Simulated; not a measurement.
AlH3 (Fd-3m), computed twice by G0W0.

Symmetry: Fd-3m, No. 227, cubic system. The conventional cell has a = 8.979 Å, b = 8.979 Å, c = 8.979 Å, α = 90.00°, β = 90.00°, γ = 90.00°. Nearest to Al lie 6 H at 1.71 Å. Nearest to H lie 2 Al at 1.71 Å. Farther neighbours are not listed.

```xyz
16
Lattice="0.0000 4.4894 4.4894 4.4894 0.0000 4.4894 4.4894 4.4894 0.0000" Properties=species:S:1:pos:R:3 pbc="T T T"
Al    1.1223    3.3670    3.3670
Al    3.3670    1.1223    3.3670
Al    3.3670    3.3670    1.1223
Al    1.1223    1.1223    1.1223
H     4.4894    4.4894    7.2287
H     4.4894    4.4894    1.7500
H     4.4894    7.2287    4.4894
H     4.4894    1.7500    4.4894
H     7.2287    4.4894    4.4894
H     1.7500    4.4894    4.4894
H     2.2447    2.2447    3.9947
H     2.2447    2.2447    0.4946
H     2.2447    3.9947    2.2447
H     2.2447    0.4946    2.2447
H     3.9947    2.2447    2.2447
H     0.4946    2.2447    2.2447
```

The cell and positions are those that the Materials Project relaxed with its own functionals (PBE, PBE+U or r2SCAN), kept fixed. PAW set soft_2, made with PBE.

The first (start LDA, 4×4×4 mesh, 136 empty bands, screening to 48 eV; 1 × NVIDIA H100 80GB HBM3 (shared by 6 runs) with 3 threads of AMD EPYC 7R13 (Zen 3), shared host) gave, on its mesh: starting gap 2.85 eV, G0W0 gap 4.75 eV, RPA ε∞ (mean) 3.48, 11 s.

**Question.** The second changes empty bands from 136 to 386 and screening cutoff (eV) from 48 to 96. What does it give?

It gave: starting gap 2.85 eV, G0W0 gap 5.05 eV, RPA ε∞ (mean) 3.44, 15 s. The G0W0 gap moves by +0.31 eV, +0.00 eV from the start and +0.31 eV from the correction.

Limits: not at the basis limit.

[Paths, hosts, dates, memory and timing lines, banners, echoed tables and standing remarks are left out of the program output.]

[Logs are printed without paths, hosts, clocks, repeated set-up lines and the standing remarks that a program may print on its own settings, such as how far it seeks lower states.]

[Runs of the session that timed out or met a known fault of the program may be left out.]

[Cells called generated may have been cut or substituted from an entry of the Crystallography Open Database or the Materials Project.]

[Hosts, paths, dates, database ids (printed as entryN), source tags and the programs' standing remarks are cut or masked in the printed files.]
